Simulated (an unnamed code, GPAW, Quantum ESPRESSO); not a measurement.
# Monolayer MgCl2: surface electronic structure, part 6 of 9

Aim: the bands that angle-resolved photoemission would see on monolayer MgCl2, and the vacuum level.

unnamed code, Quantum ESPRESSO 7.5 and GPAW 26.7.0; DFT, LDA, plane-wave PAW, default files, scalar-relativistic (the session's first sound run).

So far. Step 4 (Layer-resolved bands, DOS and potential): The largest force component on a free atom is 0.048 eV/Å, a little over the usual target of 0.03 eV/Å.

## Step 8: Quantum ESPRESSO: bands

Level of this step: DFT, LDA, plane waves, ultrasoft GBRV pseudopotentials, scalar-relativistic (Quantum ESPRESSO).

The bands are solved at chosen points on the fixed potential, and their plane-wave coefficients give each state's share by layer.

The input, bands.in:

```
&control
  calculation = 'bands'
  prefix = 'pes'
  outdir = './tmp'
  pseudo_dir = './pp'
  verbosity = 'high'
/
&system
  ibrav = 0
  nat = 3
  ntyp = 2
  ecutwfc = 40.0
  ecutrho = 200.0
  occupations = 'smearing'
  nbnd = 20
  smearing = 'fd'
  degauss = 0.00147
/
&electrons
  conv_thr = 1.8e-08
  mixing_beta = 0.3
  electron_maxstep = 120
  mixing_mode = 'local-TF'
  diago_full_acc = .true.
/
ATOMIC_SPECIES
Cl 35.4500 cl_lda_v1.4.uspp.F.UPF
Mg 24.3050 mg_lda_v1.4.uspp.F.UPF
CELL_PARAMETERS angstrom
 3.933483000 0.000000000 0.000000000
 0.000000000 3.933483000 0.000000000
 0.000000000 0.000000000 17.661942905
ATOMIC_POSITIONS crystal
Cl 0.000000000 0.500000000 0.571290077
Mg 0.500000000 0.500000000 0.500000000
Cl 0.500000000 0.000000000 0.428709923
K_POINTS crystal
48
 0.50000000 0.50000000 0.00000000 1
 0.47500000 0.47500000 0.00000000 1
 0.45000000 0.45000000 0.00000000 1
 0.42500000 0.42500000 0.00000000 1
 0.40000000 0.40000000 0.00000000 1
 0.37500000 0.37500000 0.00000000 1
 ! [... 40 more points ...]
 0.50000000 0.42857143 0.00000000 1
 0.50000000 0.46428571 0.00000000 1
```

Run with:

```
> OMP_NUM_THREADS=1 mpirun -n 4 pw.x -nk 4 -in bands.in > bands.out
```

The program printed:

```text
[banner, memory and clock lines left out]
Program PWSCF v.7.5 starts

          URL

     Atomic positions and unit cell read from directory:
     ./tmp/pes.save/

     Message from routine setup:
     using ibrav=0 with symmetry is DISCOURAGED, use correct ibrav instead

     G-vector sticks info

     bravais-lattice index     =            0
     lattice parameter (alat)  =       7.4332  a.u.
     unit-cell volume          =    1844.1219 (a.u.)^3
     number of atoms/cell      =            3
     number of atomic types    =            2
     number of electrons       =        24.00
     number of Kohn-Sham states=           20
     kinetic-energy cutoff     =      40.0000  Ry
     charge density cutoff     =     200.0000  Ry
     Exchange-correlation=  SLA  PZ   NOGX NOGC
                           (   1   1   0   0   0   0   0)

     celldm(1)=   7.433206  celldm(2)=   0.000000  celldm(3)=   0.000000
     celldm(4)=   0.000000  celldm(5)=   0.000000  celldm(6)=   0.000000

     crystal axes: (cart. coord. in units of alat)
               a(1) = (   1.000000   0.000000   0.000000 )
               a(2) = (   0.000000   1.000000   0.000000 )
               a(3) = (   0.000000   0.000000   4.490154 )

     reciprocal axes: (cart. coord. in units 2 pi/alat)
               b(1) = (  1.000000  0.000000  0.000000 )
               b(2) = (  0.000000  1.000000  0.000000 )
               b(3) = (  0.000000  0.000000  0.222710 )

     PseudoPot. # 1 for Cl read from file:
     ./pp/cl_lda_v1.4.uspp.F.UPF
     Pseudo is Ultrasoft + core correction, Zval =  7.0
     Generated by new atomic code, or converted to UPF format
     Using radial grid of  909 points,  6 beta functions with:
                l(1) =   0
                l(2) =   0
                l(3) =   1
                l(4) =   1
                l(5) =   2
                l(6) =   2
     Q(r) pseudized with  8 coefficients,  rinner =    1.300   1.300   1.300
                                                       1.300   1.300

     PseudoPot. # 2 for Mg read from file:
     ./pp/mg_lda_v1.4.uspp.F.UPF
     Pseudo is Ultrasoft, Zval = 10.0
     Generated by new atomic code, or converted to UPF format
     Using radial grid of  821 points,  7 beta functions with:
                l(1) =   0
                l(2) =   0
                l(3) =   0
                l(4) =   1
                l(5) =   1
                l(6) =   2
                l(7) =   2
     Q(r) pseudized with  8 coefficients,  rinner =    1.200   1.200   1.200
                                                       1.200   1.200

     atomic species   valence    mass     pseudopotential
     Cl                7.00    35.45000     Cl( 1.00)
     Mg               10.00    24.30500     Mg( 1.00)

      8 Sym. Ops. (no inversion) found

                                    s                        frac. trans.

      isym =  1     identity

 cryst.   s( 1) = (     1          0          0      )
                  (     0          1          0      )
                  (     0          0          1      )

 cart.    s( 1) = (  1.0000000  0.0000000  0.0000000 )
                  (  0.0000000  1.0000000  0.0000000 )
                  (  0.0000000  0.0000000  1.0000000 )

      isym =  2     180 deg rotation - cart. axis [0,0,1]

 cryst.   s( 2) = (    -1          0          0      )
                  (     0         -1          0      )
                  (     0          0          1      )

 cart.    s( 2) = ( -1.0000000  0.0000000  0.0000000 )
                  (  0.0000000 -1.0000000  0.0000000 )
                  (  0.0000000  0.0000000  1.0000000 )

      isym =  3     180 deg rotation - cart. axis [1,1,0]

 cryst.   s( 3) = (     0          1          0      )
                  (     1          0          0      )
                  (     0          0         -1      )

 cart.    s( 3) = (  0.0000000  1.0000000  0.0000000 )
                  (  1.0000000  0.0000000  0.0000000 )
                  (  0.0000000  0.0000000 -1.0000000 )

      isym =  4     180 deg rotation - cart. axis [1,-1,0]

 cryst.   s( 4) = (     0         -1          0      )
                  (    -1          0          0      )
                  (     0          0         -1      )

 cart.    s( 4) = (  0.0000000 -1.0000000  0.0000000 )
                  ( -1.0000000  0.0000000  0.0000000 )
                  (  0.0000000  0.0000000 -1.0000000 )

      isym =  5     inv. 180 deg rotation - cart. axis [0,1,0]

 cryst.   s( 5) = (     1          0          0      )
[...]
cart.    s( 5) = (  1.0000000  0.0000000  0.0000000 )
[...]
isym =  6     inv. 180 deg rotation - cart. axis [1,0,0]

 cryst.   s( 6) = (    -1          0          0      )
[...]
cart.    s( 6) = ( -1.0000000  0.0000000  0.0000000 )
[...]
isym =  7     inv.  90 deg rotation - cart. axis [0,0,-1]

 cryst.   s( 7) = (     0          1          0      )
                  (    -1          0          0      )
                  (     0          0         -1      )

 cart.    s( 7) = (  0.0000000 -1.0000000  0.0000000 )
                  (  1.0000000  0.0000000  0.0000000 )
                  (  0.0000000  0.0000000 -1.0000000 )

      isym =  8     inv.  90 deg rotation - cart. axis [0,0,1]

 cryst.   s( 8) = (     0         -1          0      )
                  (     1          0          0      )
                  (     0          0         -1      )

 cart.    s( 8) = (  0.0000000  1.0000000  0.0000000 )
                  ( -1.0000000  0.0000000  0.0000000 )
                  (  0.0000000  0.0000000 -1.0000000 )

   Cartesian axes

     site n.     atom                  positions (alat units)
         1        Cl     tau(   1) = (   0.0000000   0.5000000   2.5651802  )
         2        Mg     tau(   2) = (   0.5000000   0.5000000   2.2450768  )
         3        Cl     tau(   3) = (   0.5000000   0.0000000   1.9249734  )

   Crystallographic axes

     site n.     atom                  positions (cryst. coord.)
         1        Cl     tau(   1) = (  0.0000000  0.5000000  0.5712901  )
         2        Mg     tau(   2) = (  0.5000000  0.5000000  0.5000000  )
         3        Cl     tau(   3) = (  0.5000000  0.0000000  0.4287099  )

     number of k points=    48  Fermi-Dirac smearing, width (Ry)=  0.0015
                       cart. coord. in units 2pi/alat
        k(    1) = (   0.5000000   0.5000000   0.0000000), wk =   0.0416667
        k(    2) = (   0.4750000   0.4750000   0.0000000), wk =   0.0416667
        k(    3) = (   0.4500000   0.4500000   0.0000000), wk =   0.0416667
        k(    4) = (   0.4250000   0.4250000   0.0000000), wk =   0.0416667
[...]
k(    7) = (   0.3500000   0.3500000   0.0000000), wk =   0.0416667
        k(    8) = (   0.3250000   0.3250000   0.0000000), wk =   0.0416667
        k(    9) = (   0.3000000   0.3000000   0.0000000), wk =   0.0416667
        k(   10) = (   0.2750000   0.2750000   0.0000000), wk =   0.0416667
        k(   11) = (   0.2500000   0.2500000   0.0000000), wk =   0.0416667
        k(   12) = (   0.2250000   0.2250000   0.0000000), wk =   0.0416667
        k(   13) = (   0.2000000   0.2000000   0.0000000), wk =   0.0416667
        k(   14) = (   0.1750000   0.1750000   0.0000000), wk =   0.0416667
        k(   15) = (   0.1500000   0.1500000   0.0000000), wk =   0.0416667
        k(   16) = (   0.1250000   0.1250000   0.0000000), wk =   0.0416667
[...]
cryst. coord.
[...]
k(   41) = (   0.5000000   0.2142857   0.0000000), wk =   0.0416667
        k(   42) = (   0.5000000   0.2500000   0.0000000), wk =   0.0416667
        k(   43) = (   0.5000000   0.2857143   0.0000000), wk =   0.0416667
        k(   44) = (   0.5000000   0.3214286   0.0000000), wk =   0.0416667
        k(   45) = (   0.5000000   0.3571429   0.0000000), wk =   0.0416667
        k(   46) = (   0.5000000   0.3928571   0.0000000), wk =   0.0416667
        k(   47) = (   0.5000000   0.4285714   0.0000000), wk =   0.0416667
        k(   48) = (   0.5000000   0.4642857   0.0000000), wk =   0.0416667

     Dense  grid:    88115 G-vectors     FFT dimensions: (  36,  36, 160)

     Smooth grid:    62831 G-vectors     FFT dimensions: (  30,  30, 135)

     The potential is recalculated from file :
     ./tmp/pes.save/charge-density

     negative rho (up, down):  2.877E-02 0.000E+00
     Starting wfcs are   13 randomized atomic wfcs +    7 random wfcs

     Band Structure Calculation
     Davidson diagonalization with overlap

     Computing kpt #:     1  of    12 on this pool

     Computing kpt #:     2  of    12 on this pool

     Computing kpt #:     3  of    12 on this pool

     Computing kpt #:     4  of    12 on this pool

     Computing kpt #:     5  of    12 on this pool

     Computing kpt #:     6  of    12 on this pool

     Computing kpt #:     7  of    12 on this pool

     Computing kpt #:     8  of    12 on this pool

     Computing kpt #:     9  of    12 on this pool

     Computing kpt #:    10  of    12 on this pool

     Computing kpt #:    11  of    12 on this pool

     Computing kpt #:    12  of    12 on this pool

     ethr =  7.50E-11,  avg # of iterations = 68.5

     End of band structure calculation

          k = 0.5000 0.5000 0.0000 (  7804 PWs)   bands (ev):

   -78.2777 -45.7357 -45.7086 -45.7086 -18.2739 -18.2739  -8.7464  -7.5441
    -7.1378  -6.6638  -6.6638  -6.1499   1.2028   1.2028   2.7682   3.9266
     5.0090   5.7306   5.9001   6.2494

          k = 0.4750 0.4750 0.0000 (  7816 PWs)   bands (ev):

   -78.2777 -45.7357 -45.7086 -45.7086 -18.2769 -18.2739  -8.7400  -7.5454
    -7.1377  -6.6641  -6.6608  -6.1434   1.2139   1.2218   2.7725   3.9292
     4.9497   5.6732   5.7651   6.2546

          k = 0.4500 0.4500 0.0000 (  7828 PWs)   bands (ev):

   -78.2777 -45.7357 -45.7085 -45.7085 -18.2858 -18.2741  -8.7207  -7.5491
    -7.1375  -6.6643  -6.6519  -6.1246   1.2468   1.2783   2.7846   3.9371
     4.7739   5.5049   5.5921   6.1263

          k = 0.4250 0.4250 0.0000 (  7844 PWs)   bands (ev):

   -78.2777 -45.7357 -45.7085 -45.7085 -18.3004 -18.2744  -8.6888  -7.5546
    -7.1371  -6.6624  -6.6372  -6.0962   1.2997   1.3703   2.8014   3.9508
     4.5121   5.2525   5.4499   5.8592

          k = 0.4000 0.4000 0.0000 (  7860 PWs)   bands (ev):

   -78.2777 -45.7357 -45.7084 -45.7084 -18.3202 -18.2748  -8.6447  -7.5609
    -7.1365  -6.6566  -6.6170  -6.0613   1.3689   1.4944   2.8183   3.9706
     4.2107   4.9632   5.2936   5.5717

          k = 0.3750 0.3750 0.0000 (  7860 PWs)   bands (ev):

   -78.2777 -45.7358 -45.7083 -45.7083 -18.3447 -18.2755  -8.5889  -7.5666
    -7.1360  -6.6453  -6.5914  -6.0231   1.4471   1.6449   2.8293   3.8995
     3.9955   4.6770   5.0893   5.2826

          k = 0.3500 0.3500 0.0000 (  7886 PWs)   bands (ev):

   -78.2777 -45.7358 -45.7082 -45.7081 -18.3733 -18.2763  -8.5220  -7.5701
    -7.1359  -6.6278  -6.5601  -5.9843   1.5201   1.8126   2.8301   3.5940
     4.0187   4.4239   4.8414   5.0129

          k = 0.3250 0.3250 0.0000 (  7890 PWs)   bands (ev):

   -78.2777 -45.7358 -45.7080 -45.7080 -18.4050 -18.2773  -8.4450  -7.5696
    -7.1370  -6.6044  -6.5227  -5.9472   1.5641   1.9813   2.8261   3.3063
     3.9979   4.2541   4.5785   4.7852

          k = 0.3000 0.3000 0.0000 (  7882 PWs)   bands (ev):

[...]
3.8610   4.2285   4.3319   4.6233

          k = 0.2750 0.2750 0.0000 (  7875 PWs)   bands (ev):

[...]
3.6829   4.1314   4.2376   4.5555

          k = 0.2500 0.2500 0.0000 (  7881 PWs)   bands (ev):

[...]
3.5232   4.0075   4.1997   4.5631

          k = 0.2250 0.2250 0.0000 (  7865 PWs)   bands (ev):

[...]
3.4196   3.9791   4.1280   4.5161

          k = 0.2000 0.2000 0.0000 (  7879 PWs)   bands (ev):

[...]
3.3678   4.0268   4.0419   4.4871

          k = 0.1750 0.1750 0.0000 (  7891 PWs)   bands (ev):

[...]
3.3078   3.9487   4.1004   4.5344

          k = 0.1500 0.1500 0.0000 (  7911 PWs)   bands (ev):

[...]
3.2175   3.8536   4.1552   4.6406

          k = 0.1250 0.1250 0.0000 (  7931 PWs)   bands (ev):

[...]
3.1117   3.7626   4.1739   4.7601

[...]
k = 0.5000 0.2143 0.0000 (  7852 PWs)   bands (ev):

[...]
3.9349   4.3485   4.8016   4.9757

          k = 0.5000 0.2500 0.0000 (  7844 PWs)   bands (ev):

[...]
3.9888   4.4666   4.8675   5.1482

          k = 0.5000 0.2857 0.0000 (  7844 PWs)   bands (ev):

[...]
4.0717   4.6363   4.9262   5.3056

          k = 0.5000 0.3214 0.0000 (  7834 PWs)   bands (ev):

[...]
4.2101   4.8464   5.0094   5.4911

          k = 0.5000 0.3571 0.0000 (  7832 PWs)   bands (ev):

   -78.2777 -45.7357 -45.7086 -45.7082 -18.3032 -18.2909  -8.6602  -7.5402
    -7.1665  -6.6279  -6.6159  -6.0664   1.4239   1.4658   2.7746   3.9179
     4.3983   5.0811   5.1380   5.7031

          k = 0.5000 0.3929 0.0000 (  7850 PWs)   bands (ev):

   -78.2777 -45.7357 -45.7086 -45.7083 -18.2909 -18.2838  -8.6933  -7.5478
    -7.1481  -6.6537  -6.6344  -6.0979   1.3280   1.3524   2.7889   3.9343
     4.6069   5.3136   5.3171   5.9346

          k = 0.5000 0.4286 0.0000 (  7838 PWs)   bands (ev):

   -78.2777 -45.7357 -45.7086 -45.7085 -18.2816 -18.2784  -8.7213  -7.5478
    -7.1399  -6.6636  -6.6498  -6.1248   1.2587   1.2698   2.7824   3.9340
     4.8033   5.5254   5.5257   6.1767

          k = 0.5000 0.4643 0.0000 (  7810 PWs)   bands (ev):

   -78.2777 -45.7357 -45.7086 -45.7086 -18.2758 -18.2750  -8.7399  -7.5454
    -7.1379  -6.6645  -6.6602  -6.1433   1.2168   1.2196   2.7725   3.9290
     4.9516   5.6744   5.7533   6.2645

     XML data file, pseudopotentials, collected wavefunctions

```

A(k,E), total over k along the path and E. Zero: valence-band maximum.

Ten even steps from '_' (0.01 eV⁻¹) to '@' (3.76 eV⁻¹), each cell a mean:
```
####**==::----::--::__________..--::__..::::--::____--**####
______________::::::----------::..----::....________________
________________..--..______..----__________________________
____________________::------::______________________________
____________________________________________________________
____________________________________________________________
____________________________________________________________
____________________________________________________________
____________________________________________________________
____________________________________________________________
____________________________________________________________
____________..........::::::::..::::::::::::....____________
============**##%%%%%%%%%%%%%%##******++++++**##**++========
%%%%##%%####++==--::::----------==++********++==++######%%%%
**************####%%@@@@@@@@%%####**++++++++**##########****
..........::====----........::--==--..______________........
----------::..____________________..------------------------
____________________________________________________________
____________________________________________________________
____________________________________________________________
____________________________________________________________
____________________________________________________________
```
Columns: k along the path (Å⁻¹) from 0 to 2.73; rows upwards: E (eV) from -6.10 to 7.30.

Peaks of A(k,E) at the labelled points: for each region the eleven nearest the zero at most, each over 6 % of that point's highest, and the highest may be left out; weight and spread sum the levels within three half widths or 0.3 eV, so near peaks share levels. Peaks of the spectral function, the first 40 of 56 rows:

| point | weight on | E (eV) | A (1/eV) | weight near the peak | rms spread of levels (eV) |
| --- | --- | --- | --- | --- | --- |
| M | total | -2.98 | 4.022 | 1 | 0 |
| M | total | -1.78 | 4.218 | 1 | 0 |
| M | total | -1.38 | 4.335 | 1 | 0 |
| M | total | -0.9 | 8.193 | 2 | 0 |
| M | total | -0.38 | 4.201 | 1 | 0 |
| M | total | 6.96 | 7.854 | 2 | 0 |
| M | top | -2.98 | 1.248 | 0.31 | 0 |
| M | top | -1.78 | 1.572 | 0.376 | 0 |
| M | top | -1.38 | 1.426 | 0.33 | 0 |
| M | top | -0.9 | 2.258 | 0.546 | 0 |
| M | top | -0.38 | 1.619 | 0.391 | 0 |
| M | top | 6.96 | 2.314 | 0.589 | 0 |
| M | middle | -2.98 | 0.695 | 0.173 | 0 |
| M | middle | -1.78 | 0.313 | 0.067 | 0 |
| M | middle | -1.38 | 0.684 | 0.155 | 0 |
| M | middle | -0.9 | 2.271 | 0.565 | 0 |
| M | middle | -0.38 | 0.279 | 0.056 | 0 |
| M | middle | 6.96 | 1.641 | 0.418 | 0 |
| Γ | total | -1.76 | 4.284 | 1 | 0 |
| Γ | total | -1.36 | 8.155 | 2 | 0 |
| Γ | total | -0.62 | 4.226 | 1 | 0 |
| Γ | total | -0.06 | 8.073 | 2 | 0 |
| Γ | total | 5.18 | 3.965 | 1 | 0 |
| Γ | total | 6.3 | 3.941 | 1 | 0 |
| Γ | top | -1.76 | 1.196 | 0.274 | 0 |
| Γ | top | -1.36 | 2.774 | 0.683 | 0 |
| Γ | top | -0.62 | 1.183 | 0.275 | 0 |
| Γ | top | -0.06 | 3.012 | 0.749 | 0 |
| Γ | top | 5.18 | 1.234 | 0.311 | 0 |
| Γ | top | 6.3 | 1.416 | 0.36 | 0 |
| Γ | middle | -1.76 | 1.282 | 0.314 | 0 |
| Γ | middle | -1.36 | 1.033 | 0.245 | 0 |
| Γ | middle | -0.62 | 1.036 | 0.254 | 0 |
| Γ | middle | -0.06 | 0.649 | 0.157 | 0 |
| Γ | middle | 5.18 | 0.686 | 0.173 | 0 |
| Γ | middle | 6.3 | 0.433 | 0.109 | 0 |
| X | total | -2.82 | 4.001 | 1 | 0 |
| X | total | -1.7 | 4.146 | 1 | 0 |
| X | total | -1.2 | 4.26 | 1 | 0 |
| X | total | -0.76 | 4.336 | 1 | 0 |

Levels are drawn here with a half width of 0.08 eV, so heights of A(k,E) don't compare between steps with other widths.

(Continued in part 7 of 9.)

[Logs are printed without paths, hosts, clocks, repeated set-up lines and the standing remarks that a program may print on its own settings, such as how far it seeks lower states.]

[Hosts, paths, dates, database ids (printed as entryN), source tags and the programs' standing remarks are cut or masked in the printed files.]

[Maps of the electrostatic potential energy from the unnamed code leave out the sawtooth potential of an applied field or a dipole correction, so their vacuum need not be flat; work functions include it.]
